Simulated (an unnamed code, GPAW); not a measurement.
# Reading EPR parameters

A crystal has the composition Sc2MS4, where M is a 3d element. A calculation (PBE+U, spin-orbit coupling in second variation, the unnamed code) gives:

```
S                                : 5/2
g, averaged over the cell's ions : 2.0024 (isotropic)
moment in its sphere             : 4.32 μB
```

Q: Name the magnetic ion and its oxidation state.

The crystal is Sc2MnS4, space group Fd-3m. The spin sits on Mn, with 4 S at 2.43 Å round it. With the usual charges of the other elements M must be +2. The high-spin ion of that charge with S = 5/2 in this row is Mn²⁺ high-spin d⁵. Low-spin ions are left aside. The shift from the free-electron value is small, as for a half-filled shell without orbital momentum.

The run (unnamed code, SCF and magnetic anisotropy, PBE+U, spin-polarised, Sc2MnS4, 14 atoms, k-mesh 3×3×3, cutoff 420 eV) took 93 s on 4 threads of Arm Neoverse V2, shared host.

[Logs are printed without paths, hosts, clocks, repeated set-up lines and the standing remarks that a program may print on its own settings, such as how far it seeks lower states.]

[Hosts, paths, dates, database ids (printed as entryN), source tags and the programs' standing remarks are cut or masked in the printed files.]
